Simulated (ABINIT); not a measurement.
# Li3OBr (Pm-3m): a self-consistent loop beyond G0W0, cycle by cycle, part 2 of 3

How far does self-consistency move the gap of Li3OBr (Pm-3m)?

ABINIT 10.8.3; LDA and many-body steps on it, plane waves. Known limits of the many-body steps: not at the basis limit; no spin-orbit coupling; coarse k mesh.

So far. Step 5 (evGW0, cycle 1): Against G0W0 in ABINIT (2×2×2 mesh, 51 bands, screening to 106.1 eV, Godby-Needs plasmon pole), the gap moves by +0.374 eV. This first cycle still uses the starting levels; it takes the full correction, at all points of the mesh, and its linearised value is 5.976 eV. Step 6 (evGW0, cycle 2): Against the cycle before, the gap moves by −0.087 eV.

## (7) evGW0, cycle 3

Level of this step: evGW0 on LDA, plane waves, norm-conserving pseudopotentials (ABINIT).

Input file run.abi:

```
acell 3*1.0 Angstrom
rprim 
  3.948643000000 0.000000000000 0.000000000000
  0.000000000000 3.948643000000 0.000000000000
  0.000000000000 0.000000000000 3.948643000000
ntypat 3
znucl 3 35 8
natom 5
typat 1 1 1 2 3
xred 
  0.500000000000 0.000000000000 0.000000000000
  0.000000000000 0.000000000000 0.500000000000
  0.000000000000 0.500000000000 0.000000000000
  0.500000000000 0.500000000000 0.500000000000
  0.000000000000 0.000000000000 0.000000000000
pp_dirpath "pseudos"
pseudos "Li.upf, Br.upf, O.upf"
ecut 36
ngkpt 2 2 2
nshiftk 1
shiftk 0 0 0
kptopt 1
chksymbreak 0
istwfk *1
occopt 1
irdwfk 1
optdriver 4
nband 51
gwcalctyp 10
ecutsigx 36
symsigma 1
nkptgw 4
kptgw 
  0.0000000000 0.0000000000 0.0000000000
  0.5000000000 0.0000000000 0.0000000000
  0.5000000000 0.5000000000 0.0000000000
  0.5000000000 0.5000000000 0.5000000000
bdgw 
  6 20
  6 20
  6 20
  6 20
ecuteps 3.9
irdscr 1
ppmodel 1
irdqps 1
indata_prefix "in"
outdata_prefix "out"
tmpdata_prefix "tmp"
```

Command:

```console
> OMP_NUM_THREADS=1 mpirun -n 4 abinit run.abi > log
```

The program printed:

```text
.Version 10.8.3 of ABINIT. v10.8.2 released Aug 2026.

 Symmetries : space group Pm -3 m (#221); Bravais cP (primitive cubic)
[... echo of the input left out ...]
== DATASET  1 ==================================================================
-   mpi_nproc: 4, omp_nthreads: 1 (-1 if OMP is not activated)

--- !DatasetInfo
iteration_state: {dtset: 1, }
dimensions: {natom: 5, nkpt: 4, mband: 51, nsppol: 1, nspinor: 1, nspden: 1, mpw: 4337, }
cutoff_energies: {ecut:  36.0, pawecutdg:  -1.0, }
[...]
.  kptgw no:  2; Maximum DeltaE = (   0.008   0.000) for band index: 14
.  kptgw no:  3; Maximum DeltaE = (   0.003  -0.000) for band index: 15
.  kptgw no:  4; Maximum DeltaE = (   0.010   0.001) for band index: 13

== END DATASET(S) ==============================================================
================================================================================

 -outvars: echo values of variables after computation  --------
           etotal      0.0000000000E+00
            nband          51
             nkpt           4
          spgroup         221
 [... the other variables as echoed above ...]

 Calculation completed.
```

Run time: 9.3 s. Hardware: 4 MPI ranks of Arm Neoverse V2, shared host; peak memory 0.96 GiB; 37 s of CPU time.

Numbers from this step:

| Item | Value |
| --- | --- |
| quasiparticle gap on the mesh | 6.264 eV |
| gap of the density functional on the mesh | 4.253 eV |
| k of the valence top | 0.5, 0.5, 0 |
| k of the conduction bottom | 0.5, 0.5, 0 |
| least direct quasiparticle gap on the computed points | 6.264 eV |

Against the cycle before, the gap moves by +0.001 eV.

## (8) Screening, 2×2×2 mesh, 51 bands, screening to 106.1 eV

This step: RPA screening on LDA, plane waves, norm-conserving pseudopotentials.

run.abi: that of step 7 with these lines changed.

```diff
@@ -26,22 +26,13 @@
 irdwfk 1
-optdriver 4
+optdriver 3
 nband 51
+ecuteps 3.9
+inclvkb 2
+awtr 1
+symchi 1
 gwcalctyp 10
-ecutsigx 36
-symsigma 1
-nkptgw 4
-kptgw 
-  0.0000000000 0.0000000000 0.0000000000
-  0.5000000000 0.0000000000 0.0000000000
-  0.5000000000 0.5000000000 0.0000000000
-  0.5000000000 0.5000000000 0.5000000000
-bdgw 
-  6 20
-  6 20
-  6 20
-  6 20
-ecuteps 3.9
-irdscr 1
-ppmodel 1
-irdqps 1
+mbpt_sciss 2.153 eV
+nqptdm 1
+qptdm 
+  0 0 0
 indata_prefix "in"
```

The program printed:

```text
.Version 10.8.3 of ABINIT. v10.8.2 released Aug 2026.

 Symmetries : space group Pm -3 m (#221); Bravais cP (primitive cubic)
[... echo of the input left out ...]
== DATASET  1 ==================================================================
-   mpi_nproc: 4, omp_nthreads: 1 (-1 if OMP is not activated)

--- !DatasetInfo
iteration_state: {dtset: 1, }
dimensions: {natom: 5, nkpt: 4, mband: 51, nsppol: 1, nspinor: 1, nspden: 1, mpw: 4337, }
cutoff_energies: {ecut:  36.0, pawecutdg:  -1.0, }
electrons: {nelect:   2.20000000E+01, charge:   0.00000000E+00, occopt:   1.00000000E+00, tsmear:   1.00000000E-02, }

 SCREENING: Calculation of the susceptibility and dielectric matrices

 Based on a program developped by R.W. Godby, V. Olevano, G. Onida, and L. Reining.
 Incorporated in ABINIT by V. Olevano, G.-M. Rignanese, and M. Torrent.
.Using double precision arithmetic ; gwpc =  8

[... cell and pseudopotentials left out ...]
--------------------------------------------------------------------------------

 ==== K-mesh for the wavefunctions ====
 Number of points in the irreducible wedge :     4
[... list of points left out ...]
 Together with 48 symmetry operations and time-reversal symmetry
 yields     8 points in the full Brillouin Zone.

 ==== Q-mesh for the screening function ====
 Number of points in the irreducible wedge :     4
[... list of points left out ...]
 Together with 48 symmetry operations and time-reversal symmetry
 yields     8 points in the full Brillouin Zone.

 setmesh: FFT mesh size selected  =    27x   27x   27
          total number of points  =        19683

 vcoul_init : cutoff-mode = AUXILIARY_FUNCTION
 q-points for optical limit:   1
     1)      0.000010    0.000020    0.000030

 Dielectric matrix will be calculated only for some
 selected q points provided by the user through the input variables
 nqptdm and qptdm

- screening: taking advantage of time-reversal symmetry
- Maximum band index for partially occupied states nbvw = 11
- Remaining bands to be divided among processors   nbcw = 40
- Number of bands treated by each node ~10

 rdqps: reading QP wavefunctions of the previous step
        looking for file in_QPS
 file not found, 1st iteration initialized with KS eigenelements

 screening : performing a first self-consistency
 update of the energies in W by a scissor operator
 applying a scissor operator of [eV] :   2.153

 Number of electrons calculated from density =   22.0000; Expected =   22.0000
 average of density, n =  0.052952
 r_s =    1.6520
 omega_plasma =   22.1971 [eV]

 calculating chi0 at frequencies [eV] :
  1    0.000000E+00    0.000000E+00
  2    0.000000E+00    2.219713E+01

--------------------------------------------------------------------------------
  q-point number  1        q = ( 0.000000, 0.000000, 0.000000) [r.l.u.]
--------------------------------------------------------------------------------
[... chi0 elements left out ...]
 For q-point:  0.000010 0.000020 0.000030
  dielectric constant =   3.7019
  dielectric constant without local fields =   4.0900

  Average fulfillment of the sum rule on Im[epsilon] for q-point    1 :     53.54  [%]
[... wings left out ...]
== END DATASET(S) ==============================================================
================================================================================

 -outvars: echo values of variables after computation  --------
           etotal      0.0000000000E+00
            nband          51
             nkpt           4
          spgroup         221
 [... the other variables as echoed above ...]

 Calculation completed.
```

Run time: 3.3 s. Hardware: 4 MPI ranks; peak memory 0.53 GiB.

Numbers from this step:

| Item | Value |
| --- | --- |
| ε∞ with local fields, on this mesh, along the program's q direction | 3.702 |
| the same without local fields | 4.09 |
| plasma frequency | 22.20 eV |
| plane waves in the screening matrix | 171 |

This screening uses the functional's bands under a rigid shift, the mean opening of the cycle before.

## (9) Screening, 2×2×2 mesh, 51 bands, screening to 106.1 eV

This step: RPA screening on LDA from quasiparticle energies, plane waves, norm-conserving pseudopotentials.

run.abi: that of step 8 with these lines changed.

```diff
@@ -32,7 +32,9 @@
 symchi 1
+irdqps 1
 gwcalctyp 10
-mbpt_sciss 2.153 eV
-nqptdm 1
+nqptdm 3
 qptdm 
-  0 0 0
+  0.5000000000 0.0000000000 0.0000000000
+  0.5000000000 0.5000000000 0.0000000000
+  0.5000000000 0.5000000000 0.5000000000
 indata_prefix "in"
```

Input file mrgscr.stdin:

```
2
merged
q0_SCR
out_SCR
1
```

Command:

```console
> OMP_NUM_THREADS=1 mpirun -n 4 abinit run.abi > log; mrgscr < mrgscr.stdin
```

The program printed:

```text
.Version 10.8.3 of ABINIT. v10.8.2 released Aug 2026.

 Symmetries : space group Pm -3 m (#221); Bravais cP (primitive cubic)
[... echo of the input left out ...]
== DATASET  1 ==================================================================
-   mpi_nproc: 4, omp_nthreads: 1 (-1 if OMP is not activated)

--- !DatasetInfo
iteration_state: {dtset: 1, }
dimensions: {natom: 5, nkpt: 4, mband: 51, nsppol: 1, nspinor: 1, nspden: 1, mpw: 4337, }
cutoff_energies: {ecut:  36.0, pawecutdg:  -1.0, }
[...]
q-point number  1        q = ( 0.500000, 0.000000, 0.000000) [r.l.u.]
--------------------------------------------------------------------------------
[... chi0 elements left out ...]
  Average fulfillment of the sum rule on Im[epsilon] for q-point    2 :     65.29  [%]

--------------------------------------------------------------------------------
  q-point number  2        q = ( 0.500000, 0.500000, 0.000000) [r.l.u.]
--------------------------------------------------------------------------------
[... chi0 elements left out ...]
  Average fulfillment of the sum rule on Im[epsilon] for q-point    3 :     60.70  [%]

 [... 1 further q-points ...]
```

The job ended after 2.8 s (4 MPI ranks; peak memory 0.12 GiB).

Numbers from this step:

- plasma frequency: 22.20 eV
- plane waves in the screening matrix: 171

This screening reads the quasiparticle levels of the cycle before.

## (10) evGW, cycle 1

This step: evGW on LDA, plane waves, norm-conserving pseudopotentials.

run.abi: that of step 9 with these lines changed.

```diff
@@ -26,12 +26,10 @@
 irdwfk 1
-optdriver 3
+optdriver 4
 nband 51
-ecuteps 3.9
-inclvkb 2
-awtr 1
-symchi 1
-irdqps 1
 gwcalctyp 10
-nqptdm 3
-qptdm 
+ecutsigx 36
+symsigma 1
+nkptgw 4
+kptgw 
+  0.0000000000 0.0000000000 0.0000000000
   0.5000000000 0.0000000000 0.0000000000
@@ -39,2 +37,11 @@
   0.5000000000 0.5000000000 0.5000000000
+bdgw 
+  6 20
+  6 20
+  6 20
+  6 20
+ecuteps 3.9
+irdscr 1
+ppmodel 1
+irdqps 1
 indata_prefix "in"
```

Command:

```console
> OMP_NUM_THREADS=1 mpirun -n 4 abinit run.abi > log
```

The program printed:

```text
.Version 10.8.3 of ABINIT. v10.8.2 released Aug 2026.

 Symmetries : space group Pm -3 m (#221); Bravais cP (primitive cubic)
[... echo of the input left out ...]
== DATASET  1 ==================================================================
-   mpi_nproc: 4, omp_nthreads: 1 (-1 if OMP is not activated)

--- !DatasetInfo
iteration_state: {dtset: 1, }
dimensions: {natom: 5, nkpt: 4, mband: 51, nsppol: 1, nspinor: 1, nspden: 1, mpw: 4337, }
cutoff_energies: {ecut:  36.0, pawecutdg:  -1.0, }
[...]
.  kptgw no:  2; Maximum DeltaE = (   0.283   0.000) for band index:  4
.  kptgw no:  3; Maximum DeltaE = (   0.185  -0.000) for band index: 14
.  kptgw no:  4; Maximum DeltaE = (   0.191   0.000) for band index: 14

== END DATASET(S) ==============================================================
================================================================================

 -outvars: echo values of variables after computation  --------
           etotal      0.0000000000E+00
            nband          51
             nkpt           4
          spgroup         221
 [... the other variables as echoed above ...]

 Calculation completed.
```

The job ended after 9.5 s (4 MPI ranks; peak memory 0.96 GiB).

Numbers from this step:

```yaml
quasiparticle_gap_on_the_mesh: 6.755 eV
gap_of_the_density_functional_on_the_mesh: 4.253 eV
k_of_the_valence_top: 0.5, 0.5, 0
k_of_the_conduction_bottom: 0.5, 0.5, 0
least_direct_quasiparticle_gap_on_the_computed_points: 6.755 eV
```

Against G0W0 in ABINIT (2×2×2 mesh, 51 bands, screening to 106.1 eV, Godby-Needs plasmon pole), the gap moves by +0.779 eV.

## (11) Screening, 2×2×2 mesh, 51 bands, screening to 106.1 eV

This step: RPA screening on LDA, plane waves, norm-conserving pseudopotentials.

run.abi: that of step 10 with these lines changed.

```diff
@@ -26,22 +26,13 @@
 irdwfk 1
-optdriver 4
+optdriver 3
 nband 51
+ecuteps 3.9
+inclvkb 2
+awtr 1
+symchi 1
 gwcalctyp 10
-ecutsigx 36
-symsigma 1
-nkptgw 4
-kptgw 
-  0.0000000000 0.0000000000 0.0000000000
-  0.5000000000 0.0000000000 0.0000000000
-  0.5000000000 0.5000000000 0.0000000000
-  0.5000000000 0.5000000000 0.5000000000
-bdgw 
-  6 20
-  6 20
-  6 20
-  6 20
-ecuteps 3.9
-irdscr 1
-ppmodel 1
-irdqps 1
+mbpt_sciss 2.668 eV
+nqptdm 1
+qptdm 
+  0 0 0
 indata_prefix "in"
```

The program printed:

```text
.Version 10.8.3 of ABINIT. v10.8.2 released Aug 2026.

 Symmetries : space group Pm -3 m (#221); Bravais cP (primitive cubic)
[... echo of the input left out ...]
== DATASET  1 ==================================================================
-   mpi_nproc: 4, omp_nthreads: 1 (-1 if OMP is not activated)

--- !DatasetInfo
iteration_state: {dtset: 1, }
dimensions: {natom: 5, nkpt: 4, mband: 51, nsppol: 1, nspinor: 1, nspden: 1, mpw: 4337, }
cutoff_energies: {ecut:  36.0, pawecutdg:  -1.0, }
[...]
[... chi0 elements left out ...]
 For q-point:  0.000010 0.000020 0.000030
  dielectric constant =   3.5692
  dielectric constant without local fields =   3.9306

  Average fulfillment of the sum rule on Im[epsilon] for q-point    1 :     54.58  [%]
[... wings left out ...]
== END DATASET(S) ==============================================================
================================================================================

 -outvars: echo values of variables after computation  --------
           etotal      0.0000000000E+00
            nband          51
             nkpt           4
          spgroup         221
 [... the other variables as echoed above ...]

 Calculation completed.
```

Wall time 3.4 s (4 MPI ranks); peak memory 0.53 GiB; 13 s of CPU time.

This step gave:

```
ε∞ with local fields, on this mesh, along the program's q direction : 3.569
the same without local fields                                       : 3.931
plasma frequency                                                    : 22.20 eV
plane waves in the screening matrix                                 : 171
```

This screening uses the functional's bands under a rigid shift, the mean opening of the cycle before.

## (12) Screening, 2×2×2 mesh, 51 bands, screening to 106.1 eV

This step: RPA screening on LDA from quasiparticle energies, plane waves, norm-conserving pseudopotentials.

run.abi: that of step 11 with these lines changed.

```diff
@@ -32,7 +32,9 @@
 symchi 1
+irdqps 1
 gwcalctyp 10
-mbpt_sciss 2.668 eV
-nqptdm 1
+nqptdm 3
 qptdm 
-  0 0 0
+  0.5000000000 0.0000000000 0.0000000000
+  0.5000000000 0.5000000000 0.0000000000
+  0.5000000000 0.5000000000 0.5000000000
 indata_prefix "in"
```

mrgscr.stdin is that of step 9.

Command:

```console
> OMP_NUM_THREADS=1 mpirun -n 4 abinit run.abi > log; mrgscr < mrgscr.stdin
```

The program printed:

```text
.Version 10.8.3 of ABINIT. v10.8.2 released Aug 2026.

 Symmetries : space group Pm -3 m (#221); Bravais cP (primitive cubic)
[... echo of the input left out ...]
== DATASET  1 ==================================================================
-   mpi_nproc: 4, omp_nthreads: 1 (-1 if OMP is not activated)

--- !DatasetInfo
iteration_state: {dtset: 1, }
dimensions: {natom: 5, nkpt: 4, mband: 51, nsppol: 1, nspinor: 1, nspden: 1, mpw: 4337, }
cutoff_energies: {ecut:  36.0, pawecutdg:  -1.0, }
[...]
q-point number  1        q = ( 0.500000, 0.000000, 0.000000) [r.l.u.]
--------------------------------------------------------------------------------
[... chi0 elements left out ...]
  Average fulfillment of the sum rule on Im[epsilon] for q-point    2 :     66.53  [%]

--------------------------------------------------------------------------------
  q-point number  2        q = ( 0.500000, 0.500000, 0.000000) [r.l.u.]
--------------------------------------------------------------------------------
[... chi0 elements left out ...]
  Average fulfillment of the sum rule on Im[epsilon] for q-point    3 :     61.68  [%]

 [... 1 further q-points ...]
```

Run time: 2.8 s. Hardware: 4 MPI ranks; peak memory 0.12 GiB.

Numbers from this step:

```
plasma frequency                    : 22.20 eV
plane waves in the screening matrix : 171
```

This screening reads the quasiparticle levels of the cycle before.

## (13) evGW, cycle 2

This step: evGW on LDA, plane waves, norm-conserving pseudopotentials.

run.abi: that of step 12 with these lines changed.

```diff
@@ -26,12 +26,10 @@
 irdwfk 1
-optdriver 3
+optdriver 4
 nband 51
-ecuteps 3.9
-inclvkb 2
-awtr 1
-symchi 1
-irdqps 1
 gwcalctyp 10
-nqptdm 3
-qptdm 
+ecutsigx 36
+symsigma 1
+nkptgw 4
+kptgw 
+  0.0000000000 0.0000000000 0.0000000000
   0.5000000000 0.0000000000 0.0000000000
@@ -39,2 +37,11 @@
   0.5000000000 0.5000000000 0.5000000000
+bdgw 
+  6 20
+  6 20
+  6 20
+  6 20
+ecuteps 3.9
+irdscr 1
+ppmodel 1
+irdqps 1
 indata_prefix "in"
```

Command:

```console
> OMP_NUM_THREADS=1 mpirun -n 4 abinit run.abi > log
```

The program printed:

```text
.Version 10.8.3 of ABINIT. v10.8.2 released Aug 2026.

 Symmetries : space group Pm -3 m (#221); Bravais cP (primitive cubic)
[... echo of the input left out ...]
== DATASET  1 ==================================================================
-   mpi_nproc: 4, omp_nthreads: 1 (-1 if OMP is not activated)

--- !DatasetInfo
iteration_state: {dtset: 1, }
dimensions: {natom: 5, nkpt: 4, mband: 51, nsppol: 1, nspinor: 1, nspden: 1, mpw: 4337, }
cutoff_energies: {ecut:  36.0, pawecutdg:  -1.0, }
[...]
.  kptgw no:  2; Maximum DeltaE = (   0.028   0.000) for band index: 15
.  kptgw no:  3; Maximum DeltaE = (   0.041   0.000) for band index:  4
.  kptgw no:  4; Maximum DeltaE = (   0.031  -0.000) for band index:  4

== END DATASET(S) ==============================================================
================================================================================

 -outvars: echo values of variables after computation  --------
           etotal      0.0000000000E+00
            nband          51
             nkpt           4
          spgroup         221
 [... the other variables as echoed above ...]

 Calculation completed.
```

The job ended after 9.6 s (4 MPI ranks; peak memory 0.96 GiB).

This step gave:

- quasiparticle gap on the mesh: 6.837 eV
- gap of the density functional on the mesh: 4.253 eV
- k of the valence top: 0.5, 0.5, 0
- k of the conduction bottom: 0.5, 0.5, 0
- least direct quasiparticle gap on the computed points: 6.837 eV

Against the cycle before, the gap moves by +0.082 eV.

## (14) Screening, 2×2×2 mesh, 51 bands, screening to 106.1 eV

This step: RPA screening on LDA, plane waves, norm-conserving pseudopotentials.

run.abi: that of step 13 with these lines changed.

```diff
@@ -26,22 +26,13 @@
 irdwfk 1
-optdriver 4
+optdriver 3
 nband 51
+ecuteps 3.9
+inclvkb 2
+awtr 1
+symchi 1
 gwcalctyp 10
-ecutsigx 36
-symsigma 1
-nkptgw 4
-kptgw 
-  0.0000000000 0.0000000000 0.0000000000
-  0.5000000000 0.0000000000 0.0000000000
-  0.5000000000 0.5000000000 0.0000000000
-  0.5000000000 0.5000000000 0.5000000000
-bdgw 
-  6 20
-  6 20
-  6 20
-  6 20
-ecuteps 3.9
-irdscr 1
-ppmodel 1
-irdqps 1
+mbpt_sciss 2.749 eV
+nqptdm 1
+qptdm 
+  0 0 0
 indata_prefix "in"
```

The program printed:

```text
.Version 10.8.3 of ABINIT. v10.8.2 released Aug 2026.

 Symmetries : space group Pm -3 m (#221); Bravais cP (primitive cubic)
[... echo of the input left out ...]
== DATASET  1 ==================================================================
-   mpi_nproc: 4, omp_nthreads: 1 (-1 if OMP is not activated)

--- !DatasetInfo
iteration_state: {dtset: 1, }
dimensions: {natom: 5, nkpt: 4, mband: 51, nsppol: 1, nspinor: 1, nspden: 1, mpw: 4337, }
cutoff_energies: {ecut:  36.0, pawecutdg:  -1.0, }
[...]
[... chi0 elements left out ...]
 For q-point:  0.000010 0.000020 0.000030
  dielectric constant =   3.5496
  dielectric constant without local fields =   3.9071

  Average fulfillment of the sum rule on Im[epsilon] for q-point    1 :     54.75  [%]
[... wings left out ...]
== END DATASET(S) ==============================================================
================================================================================

 -outvars: echo values of variables after computation  --------
           etotal      0.0000000000E+00
            nband          51
             nkpt           4
          spgroup         221
 [... the other variables as echoed above ...]

 Calculation completed.
```

Run time: 3.4 s. Hardware: 4 MPI ranks; peak memory 0.53 GiB; 13 s of CPU time.

This step gave:

```yaml
eps_infinity_with_local_fields_on_this_mesh_along_the_program_s_q_direction: 3.550
the_same_without_local_fields: 3.907
plasma_frequency: 22.20 eV
plane_waves_in_the_screening_matrix: 171
```

This screening uses the functional's bands under a rigid shift, the mean opening of the cycle before.

(Continued in part 3 of 3.)

[Paths, hosts, dates, memory and timing lines, banners, echoed tables and standing remarks are left out of the program output.]

[Logs are printed without paths, hosts, clocks, repeated set-up lines and the standing remarks that a program may print on its own settings, such as how far it seeks lower states.]

[Runs of the session that timed out or met a known fault of the program may be left out.]

[Hosts, paths, dates, database ids (printed as entryN), source tags and the programs' standing remarks are cut or masked in the printed files.]

[G0W0 gaps are taken among the corrected bands and points alone; a level outside them can change the order at an edge.]

[Where the unnamed code stands beside ABINIT at settings called matched, ABINIT's density can come from a denser mesh and the files from another edition; pairs whose starting gaps differed by over 0.03 eV were left out, so agreement reads better than it is.]
